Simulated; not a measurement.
## Formation energy and levels of the vacancy V_Se in CdSe (F-43m)

Charge states of V_Se in CdSe (F-43m), set against the band edges. Model: a cell of 54 host atoms with 1 Se taken out.

Program: an electronic-structure code. Level of theory: place-levels on r2SCAN runs: charge-transition levels and formation energies with image-charge correction and potential alignment at the atomic sites; PAW set soft_1. Results are calculated unless marked as measured.

## Step 1: Starting point

The cell holds 53 atoms: 27 Cd and 26 Se. Its edges and angles: a = 13.013 Å, b = 13.013 Å, c = 13.013 Å, α = 60.0°, β = 60.0°, γ = 60.0°. It derives from CdSe (space group F-43m). Nearest the centre at fractional (0.417, 0.417, 0.417): Cd32 at 2.66 Å, Cd28 at 2.66 Å, Cd27 at 2.66 Å, Cd44 at 2.66 Å, Se24 at 4.34 Å, Se16 at 4.34 Å, Se10 at 4.34 Å, Se12 at 4.34 Å.

Coordinates:

```xyz
53
Lattice="0.0000 9.2014 9.2014 9.2014 0.0000 9.2014 9.2014 9.2014 0.0000" Properties=species:S:1:pos:R:3 pbc="T T T"
Cd    0.0000    0.0000    0.0000
Se    1.5336    1.5336    1.5336
Cd    3.0671    3.0671    0.0000
Se    4.6007    4.6007    1.5336
Cd    6.1343    6.1343    0.0000
Se    7.6678    7.6678    1.5336
Cd    3.0671    0.0000    3.0671
Se    4.6007    1.5336    4.6007
Cd    6.1343    3.0671    3.0671
Se    7.6678    4.6007    4.6007
Cd    9.2014    6.1343    3.0671
Se   10.7350    7.6678    4.6007
Cd    6.1343    0.0000    6.1343
Se    7.6678    1.5336    7.6678
Cd    9.2014    3.0671    6.1343
Se   10.7350    4.6007    7.6678
Cd   12.2685    6.1343    6.1343
Se   13.8021    7.6678    7.6678
Cd    0.0000    3.0671    3.0671
Se    1.5336    4.6007    4.6007
Cd    3.0671    6.1343    3.0671
Se    4.6007    7.6678    4.6007
Cd    6.1343    9.2014    3.0671
Se    7.6678   10.7350    4.6007
Cd    3.0671    3.0671    6.1343
Se    4.6007    4.6007    7.6678
Cd    6.1343    6.1343    6.1343
Cd    9.2014    9.2014    6.1343
Se   10.7350   10.7350    7.6678
Cd    6.1343    3.0671    9.2014
Se    7.6678    4.6007   10.7350
Cd    9.2014    6.1343    9.2014
Se   10.7350    7.6678   10.7350
Cd   12.2685    9.2014    9.2014
Se   13.8021   10.7350   10.7350
Cd    0.0000    6.1343    6.1343
Se    1.5336    7.6678    7.6678
Cd    3.0671    9.2014    6.1343
Se    4.6007   10.7350    7.6678
Cd    6.1343   12.2685    6.1343
Se    7.6678   13.8021    7.6678
Cd    3.0671    6.1343    9.2014
Se    4.6007    7.6678   10.7350
Cd    6.1343    9.2014    9.2014
Se    7.6678   10.7350   10.7350
Cd    9.2014   12.2685    9.2014
Se   10.7350   13.8021   10.7350
Cd    6.1343    6.1343   12.2685
Se    7.6678    7.6678   13.8021
Cd    9.2014    9.2014   12.2685
Se   10.7350   10.7350   13.8021
Cd   12.2685   12.2685   12.2685
Se   13.8021   13.8021   13.8021
```

Screening for the image-charge correction: ε∞ = 8.43, ε0 = 12.20, computed on the host (DFPT, PBEsol, on the r2SCAN cell), and a cell off the functional's own equilibrium shifts the ionic part.

The cell's shortest repeat is 13.0 Å.

## Step 2: What was run first

A transition level is the Fermi level at which two charge states cost the same, so each charge needs its own total energy, at its own relaxed structure.

Random displacements of about 0.05 Å break the site symmetry at the start, so that the relaxation can reach a distorted minimum if there is one. Forces are taken at one point at (¼, ¼, ¼). The cell holds 1 electron more than the neutral one, with a uniform background that keeps it neutral on the whole. The electron count is odd, so at least one spin is unpaired; this run locks the moment at 1 μB.

The sampling was tested on the host first: at the k-points planned (1x1x1 shifted 0.25 0.25 0.25) its energy lies 0.041 eV an atom from the dense-mesh value, so the final energies take a denser sampling.

One state's input; the others differ in charge, spin, start and seed, and in occupations where the table says so.

The input, qm1_M1.relax/input.yaml:

```yaml
crystal:
  lattice:
    - [0.0, 3.06713685, 3.06713685]
    - [3.06713685, 0.0, 3.06713685]
    - [3.06713685, 3.06713685, 0.0]
  atoms:
    - { symbol: Cd, position: [0.0, 0.0, 0.0] }
    - { symbol: Se, position: [0.25, 0.25, 0.25] }
  supercell: [3, 3, 3]
  defects: [{ vacancy: 27 }]
total_charge: -1
basis:
  ecutwfc: 500
  xc_grid: 2
hamiltonian:
  xc: r2scan
  pseudopotentials: { kind: paw, paw: { folder: soft_1 } }
kpoints:
  mp_grid: { grid: [1, 1, 1], shift: [0.25, 0.25, 0.25] }
magnetization:
  spin_polarized: true
  initial_magnetization: 1
  spin_locking: { lock_magnetization: hard }
scf:
  occupations: { method: fixed }
  max_iter: 60
output:
  forces: true
  charged_corrections: { epsilon: 8.43, static_epsilon: 12.2 }
relax:
  f_tol: 0.02
  max_steps: 80
  random_displacement: { amplitude: 0.05, seed: 793 }
checkpoint:
  write: "../qm1_M1.relax.run"
  compress: false
  write_wavefunctions: true
  write_every: 100000
```

Command:

```console
$ dft run input.yaml --threads 32 --pin off --max-ram 56524MiB --backend cuda --events-out ev --progress --plain --runs-dir out --max-vram 78GiB
```

The relaxed structure is kept and the sampling changed to a 2×2×2 shifted mesh.

The run of this state that the levels use, under r2SCAN:

The input, qm1_M1.point/input.yaml:

```yaml
crystal:
  checkpoint: "../qm1_M1.relax.run"
  host: checkpoint
total_charge: -1
basis:
  ecutwfc: 500
  xc_grid: 2
hamiltonian:
  xc: r2scan
  pseudopotentials: { kind: paw, paw: { folder: soft_1 } }
kpoints:
  mp_grid: { grid: [2, 2, 2], shift: [0.5, 0.5, 0.5] }
magnetization:
  spin_polarized: true
  initial_magnetization: 1
  spin_locking: { lock_magnetization: hard }
scf:
  occupations: { method: fermi_dirac, width: 0.01 }
  max_iter: 60
output:
  forces: true
  eigenvalues: true
  charged_corrections:
    epsilon: 8.43
    static_epsilon: 12.2
    defect_position: [0.416667, 0.416667, 0.416667]
  eigenstates: { localisation: true }
  populations: true
  efg: {}
checkpoint:
  read: "../qm1_M1.relax.run"
  write: "../qm1_M1.point.run"
  compress: false
  write_wavefunctions: false
  write_every: 100000
```

Relaxations under r2SCAN at one point at (¼, ¼, ¼); times on 1 × NVIDIA GB200 with 32 threads of Arm Neoverse V2, shared host:

| charge | moment (μB) | occupations | outcome | steps | largest displacement against the far atoms (Å) | time |
| --- | --- | --- | --- | --- | --- | --- |
| −1 | 1 | fixed | converged | 13 | 0.63 | 26 s |
| 0 | 0 | fixed | converged | 14 | 0.62 | 15 s |
| +1 | 1 | fixed | converged | 8 | 0.58 | 18 s |
| +2 | 0 | fixed | converged | 6 | 0.63 | 8.2 s |

Single points under r2SCAN at a 2×2×2 shifted mesh; times on 1 × NVIDIA GB200 with 32 threads of Arm Neoverse V2, shared host:

```csv
charge,moment (μB),occupations,outcome,time
−1,1,fermi-dirac,converged,17 s
0,0,fermi-dirac,converged,7.8 s
+1,1,fermi-dirac,converged,18 s
+2,0,fermi-dirac,converged,6.9 s
```

Distances (Å) from the ideal centre to the nearest atoms after relaxation with r2SCAN:

```
charge  moment (μB)       1.       2.       3.       4.       5.       6.
    −1            1  Cd 2.05  Cd 2.05  Cd 2.06  Cd 3.25  Se 4.17  Se 4.17
     0            0  Cd 2.06  Cd 2.08  Cd 2.08  Cd 3.25  Se 4.18  Se 4.18
    +1            1  Cd 3.21  Cd 3.23  Cd 3.24  Cd 3.25  Se 4.35  Se 4.35
    +2            0  Cd 3.27  Cd 3.28  Cd 3.28  Cd 3.29  Se 4.35  Se 4.35
```

## Step 3: Placing the levels, r2SCAN

A charged cell interacts with its images and the background, and its potential has another zero than the host's. place-levels removes the first by a point-charge model, screened by the static dielectric constant since the ions have relaxed around the charge, and the second by comparing potentials at atoms far from the defect.

The host is a run of the defect-free crystal in the same cutoffs, grids and k-points, so that basis and sampling errors cancel in part in the differences. The host is run in a cell of 2 atoms on a matching mesh. Its band edges are searched through the zone by a band path, so the gap is smaller than, or equal to, that on the mesh. Chemical potentials are energies per atom of Se (trigonal (grey) selenium), run with the same functional and cutoff.

The input, levels.point.yaml:

```yaml
host:
  run: host.point.run
states: [qm1_M1.point.run, q0.point.run, qp1_M1.point.run, qp2.point.run]
geometry_from:
  qm1_M1.point.run: qm1_M1.relax.run
  q0.point.run: q0.relax.run
  qp1_M1.point.run: qp1_M1.relax.run
  qp2.point.run: qp2.relax.run
  host.point.run: host.relax.run
chemical_potentials:
  Se:
    energy: -5478.140172
    dataset: "<sha256 of the dataset>"
epsilon: 8.43
static_epsilon: 12.2
vertical:
  - { from: qm1_M1.point.run, to: qm1_M1.point_neutral.run }
  - { from: qp1_M1.point.run, to: qp1_M1.point_neutral.run }
  - { from: qp2.point.run, to: qp2.point_neutral.run }
```

Command:

```console
$ dft place-levels levels.point.yaml -- --threads 32 --pin off --max-ram 56524MiB --backend cuda --max-vram 78GiB
```

Numbers of over 12 decimals in the logs are rounded to 6 here.

The log of the run:

```text
[... repeated set-up lines and file paths are left out, and long positions are rounded to six places ...]
(+2/+1) 1.061 eV above the valence edge (+1.669 eV without the band-filling correction), in the conduction band; not on the lower envelope
(+1/0) 0.919 eV above the valence edge (+0.310 eV without the band-filling correction), 0.111 eV under the conduction edge; not on the lower envelope
(0/-1) 1.029 eV above the valence edge (+1.889 eV without the band-filling correction), 0.000 eV under the conduction edge
(+2/0) 0.990 eV above the valence edge, 0.039 eV under the conduction edge: charges between them are lowest nowhere
formation energy of charge +2: +1.217 eV with the Fermi level at the valence edge
formation energy of charge +1: +2.278 eV with the Fermi level at the valence edge
formation energy of charge 0: +3.197 eV with the Fermi level at the valence edge
formation energy of charge -1: +4.226 eV with the Fermi level at the valence edge
vertical -1 to 0: no energy, since no alignment is typed
  the change from vertical[0].from (qm1_M1.point.run) to vertical[0].to (qm1_M1.point_neutral.run): by its potential at epsilon 8.43 it stands at 0.401 0.402 0.401, with an rms radius of about 4.3 Å (2.5 2.5 2.5 Å across the planes of the cell's vectors); [...]
vertical +1 to 0: no energy, since no alignment is typed
  the change from vertical[1].from (qp1_M1.point.run) to vertical[1].to (qp1_M1.point_neutral.run): by its potential at epsilon 8.43 it stands at 0.420 0.420 0.421, with an rms radius of about 5.6 Å (3.2 3.2 3.2 Å across the planes of the cell's vectors); [...]
vertical +2 to 0: no energy, since no alignment is typed
  the change from vertical[2].from (qp2.point.run) to vertical[2].to (qp2.point_neutral.run): by its potential at epsilon 8.43 it stands at 0.422 0.423 0.422, with an rms radius of about 5.8 Å (3.3 3.3 3.3 Å across the planes of the cell's vectors); [...]
  edges by r2scan, gap 1.029 eV; the host is sampled to repeats of 26.03 Å
  the defect's cells are sampled to repeats of 26.03 Å, like sampling
  charge +2: -365727.5303 eV with its correction of +0.162 eV, at epsilon 12.2, aligned at sites: -0.2130 eV, mean over 19 atomic sites at or beyond 6.51 Å from the host's site at [0.4165, 0.4165, 0.4165] by the defect at [0.4167, 0.4167, 0.4167], with [...]
  charge +1: -365719.2175 eV with its correction of -0.021 eV, at epsilon 12.2, aligned at sites: -0.1676 eV, mean over 19 atomic sites at or beyond 6.51 Å from the host's site at [0.4165, 0.4165, 0.4165] by the defect at [0.4167, 0.4167, 0.4167], with [...]
  charge 0: +0.000 eV for its dipole among its images, +0.000 omitted
[...]
of vertical[0].from (qm1_M1.point.run): its moments are held at its close (magnetization.spin_locking), by a field of 0.052 eV a Bohr magneton, and its energy and levels are of the state that this holds: a run that lets them go can end lower; [...]
  of vertical[1].from (qp1_M1.point.run): its displacements don't fall off away from the defect: farther atoms stand 0.021 Å off the host's places. [...]
  of vertical[1].to (qp1_M1.point_neutral.run): its displacements don't fall off away from the defect: farther atoms stand 0.021 Å off the host's places. [...]
  of vertical[2].from (qp2.point.run): its displacements don't fall off away from the defect: farther atoms stand 0.022 Å off the host's places. [...]
```

Run time: 0.38 s. Hardware: 32 threads of Arm Neoverse V2, shared host.

Levels between the charges placed, in eV above the valence top:

```csv
,gap (eV),(+2/+1),(+1/0),(0/−1)
r2SCAN,1.03,1.06,0.92,1.03
```

Corrections by state:

| charge | moment (μB) | image terms and alignment (eV) | band filling (eV) | ε used | over the lowest of its charge, as the program ranks them, band filling apart (eV) |
| --- | --- | --- | --- | --- | --- |
| +2 | 0.0 | 0.162 | - | 12.20 | 0.000 |
| +1 | 1.0 | -0.021 | -0.608 | 12.20 | 0.000 |
| 0 | 0.0 | 0.000 | - | - | 0.000 |
| −1 | 1.0 | 0.292 | -0.859 | 12.20 | 0.000 |

The charged structures listed were also run neutral, and place-levels reads from each pair, by the potential or the spins, how wide the charge is by which they differ; that can be the carrier of either run.

| charge | rms radius (Å) | spread where it is widest against the cell (Å) | wide from (Å) | reading |
| --- | --- | --- | --- | --- |
| +2 | 5.8 | 3.33 | 1.84 | wide |
| +1 | 5.6 | 3.21 | 1.84 | wide |
| −1 | 4.3 | 2.49 | 1.84 | wide |

The neutral runs of these pairs need not share the spin of the lowest neutral state, and very wide values only mean spread over the cell.

From the program's caveats on the states, each cut to its opening words:

- charge +2: it parts from the run at its places by a charge that spreads by about 3.3 Å along one vector (1.8 Å or more is wide), by its potential at epsilon 8.43, taken [...]
- charge +2: its alignment with the host at atomic sites is doubtful: the mean over the far sites moves by -0.0819 eV from their farther parts to their nearer, more than [...]
- charge +2: its displacements don't fall off away from the defect: farther atoms stand 0.022 Å off the host's places
- charge +1 (1 μB): it parts from the run at its places by a charge that spreads by about 3.2 Å along one vector (1.8 Å or more is wide), by its potential at epsilon 8.43, taken [...]
- charge +1 (1 μB): a band-filling correction moves a carrier to the host's band edge, which changes its energy by -0.608 eV
- charge +1 (1 μB): its alignment with the host at atomic sites is doubtful: the mean over the far sites moves by -0.0611 eV from their farther parts to their nearer, more than [...]
- charge +1 (1 μB): its displacements don't fall off away from the defect: farther atoms stand 0.021 Å off the host's places
- charge +1 (1 μB): its moments are held at its close (magnetization.spin_locking), by a field of 0.342 eV a Bohr magneton, and its energy and levels are of the state that this [...]
- charge +1 (1 μB), −1 (1 μB): flagged: stability check not made
- charge 0: its alignment with the host at atomic sites is doubtful: the mean over the far sites moves by -0.0767 eV from their farther parts to their nearer, more than [...]
- charge −1 (1 μB): how wide its charge is, is not read beside other atoms or cores, and a band state would take no correction
- charge −1 (1 μB): a band-filling correction moves a carrier to the host's band edge, which changes its energy by -0.859 eV
- charge −1 (1 μB): the host's ions (past the first shell or, of a walk that freed a part, those that it held) aren't shown at rest: they stand up to 0.191 Å off their sites, 3.72 [...]
- charge −1 (1 μB): its moments are held at its close (magnetization.spin_locking), by a field of 0.052 eV a Bohr magneton, and its energy and levels are of the state that this [...]

The host's formation energy from the elements is -0.759 eV per atom; it sets how far the chemical potentials can move.

Limit set by the element alone; other compounds of these elements are not counted. Chemical potentials from the elements' reference states: Cd 0.00 eV, Se -1.52 eV. Formation energies (Cd-rich), with the Fermi level at the valence top and at the conduction bottom (gap 1.03 eV):

```csv
charge,at valence top (eV),at conduction bottom (eV),correction included (eV)
+2,-0.30,1.76,0.16
+1,0.76,1.79,-0.63
0,1.68,1.68,0.00
−1,2.71,1.68,-0.57
```

Fermi level (eV), lowest formation energy (eV) and a bar from the least value:
```
     0.00      -0.30 
     0.09      -0.11 ###
     0.19       0.07 ######
     0.28       0.26 #########
     0.37       0.45 ###########
     0.47       0.63 ##############
     0.56       0.82 #################
     0.66       1.01 ####################
     0.75       1.20 #######################
     0.84       1.38 ##########################
     0.94       1.57 ############################
     1.03       1.68 ##############################
```

Limit set by the element alone; other compounds of these elements are not counted. Chemical potentials from the elements' reference states: Se 0.00 eV, Cd -1.52 eV. Formation energy by charge state (Se-rich; gap 1.03 eV):

| charge | at valence top (eV) | at conduction bottom (eV) | correction included (eV) |
| --- | --- | --- | --- |
| +2 | 1.22 | 3.28 | 0.16 |
| +1 | 2.28 | 3.31 | -0.63 |
| 0 | 3.20 | 3.20 | 0.00 |
| −1 | 4.23 | 3.20 | -0.57 |

```
Fermi level (eV)  lowest formation energy (eV)
            0.00                          1.22
            0.09                          1.40
            0.19                          1.59
            0.28                          1.78
            0.37                          1.96
            0.47                          2.15
            0.56                          2.34
            0.66                          2.53
            0.75                          2.71
            0.84                          2.90
            0.94                          3.09
            1.03                          3.20
```

## Step 4: The same at the relaxations' own k-points

The relaxations' own energies give the levels at their sampling, for comparison.

The input, levels.relax_mesh.yaml:

```yaml
host:
  run: host.relax.run
states: [qm1_M1.relax.run, q0.relax.run, qp1_M1.relax.run, qp2.relax.run]
chemical_potentials:
  Se:
    energy: -5478.140172
    dataset: "<sha256 of the dataset>"
```

Command:

```console
$ dft place-levels levels.relax_mesh.yaml -- --threads 32 --pin off --max-ram 56524MiB --backend cuda --max-vram 78GiB
```

The log of the run:

```text
[...]
formation energy of charge +2: +1.129 eV with the Fermi level at the valence edge
formation energy of charge +1: +2.169 eV with the Fermi level at the valence edge
formation energy of charge 0: +2.636 eV with the Fermi level at the valence edge
formation energy of charge -1: +3.667 eV with the Fermi level at the valence edge
  edges by r2scan, gap 1.009 eV; the host is sampled to repeats of 13.01 Å
[... the lines on each state left out ...]
```

Run time: 0.11 s. Hardware: 32 threads.

Levels between neighbouring charges, in eV above the valence top:

```csv
,gap (eV),(+2/+1),(+1/0),(0/−1)
"one point at (¼, ¼, ¼)",1.01,1.04,0.47,1.03
a 2×2×2 shifted mesh,1.03,1.06,0.92,1.03
```

Going from one point at (¼, ¼, ¼) to a 2×2×2 shifted mesh moves formation energies against the elements by up to 0.56 eV; band-filling terms, which differ between samplings, are in these energies.

## Step 5: Summary of results

| Property | Result |
| --- | --- |
| gap of the host | 1.03 eV (r2SCAN) |
| level (plus 2/plus 1) | 1.06 eV above the valence top, past the conduction bottom, not a change between lowest states (1.67 eV above the valence top without the band-filling term) |
| level (plus 1/0) | 0.92 eV above the valence top, not a change between lowest states (0.31 eV above the valence top without the band-filling term) |
| level (0/minus 1) | 1.03 eV above the valence top, at the conduction bottom (1.89 eV above the valence top without the band-filling term) |
| level (plus 2/0) | 0.99 eV above the valence top |
| lowest of the charges placed, just above the valence top (0.02 eV) | +2 |
| lowest of the charges placed, just below the conduction bottom (0.02 eV) | 0 |
| lowest formation energy at mid-gap of the charges run, Cd-rich | 0.73 eV |
| lowest formation energy at mid-gap of the charges run, Se-rich | 2.25 eV |

What this shows: Of the charges placed (−1, 0, +1 and +2), the lowest changes at 0.99 eV (+2/0) above the valence top, in a gap of 1.03 eV. (+2/0) lies nearer to a band edge than the share of the finite-size correction in it (0.08 eV), and that correction holds for a localised charge alone. (+2/0) passes over charge +1, which lies 0.07 eV above the two there; a lower structure or spin state of it, if missed, would change that. Charges above +2 were not placed, so these runs say nothing of levels that involve them. States placed: +2 at 0 μB; +1 at 1 μB; 0 at 0 μB; −1 at 1 μB. Other spin states or structures, where not listed, weren't placed. The program finds carriers beyond a band edge of the host and adds a band-filling term at charge −1 (-0.86 eV) and +1 (-0.61 eV); steps to such a charge show no bound level, and a defect level inside a band would be read the same way. Going from one point at (¼, ¼, ¼) to a 2×2×2 shifted mesh moves formation energies against the elements by up to 0.56 eV; band-filling terms, which differ between samplings, are in these energies. The program doubts the alignment of potentials for at least one state, a sign that the cell is small. What this leaves open: r2SCAN makes the gap too small and tends to spread out bound carriers; spin–orbit coupling, which can matter with heavy atoms, is left out; force components of up to 0.22 eV/Å remain in a run at the final settings.

[Logs are printed without paths, hosts, clocks, repeated set-up lines and the standing remarks that a program may print on its own settings, such as how far it seeks lower states.]

[Hosts, paths, dates, database ids (printed as entryN), source tags and the programs' standing remarks are cut or masked in the printed files.]

[Where a table of states has a column of steps, it counts the stored structures, which are thinned; the runs took as many ionic steps or more.]

[A defect's name tells the site on which it was built; relaxed atoms can leave that site.]

[For some hosts the program warned that the k-mesh of the response run may be too coarse for force constants and the static dielectric constant; such warnings are not shown here.]
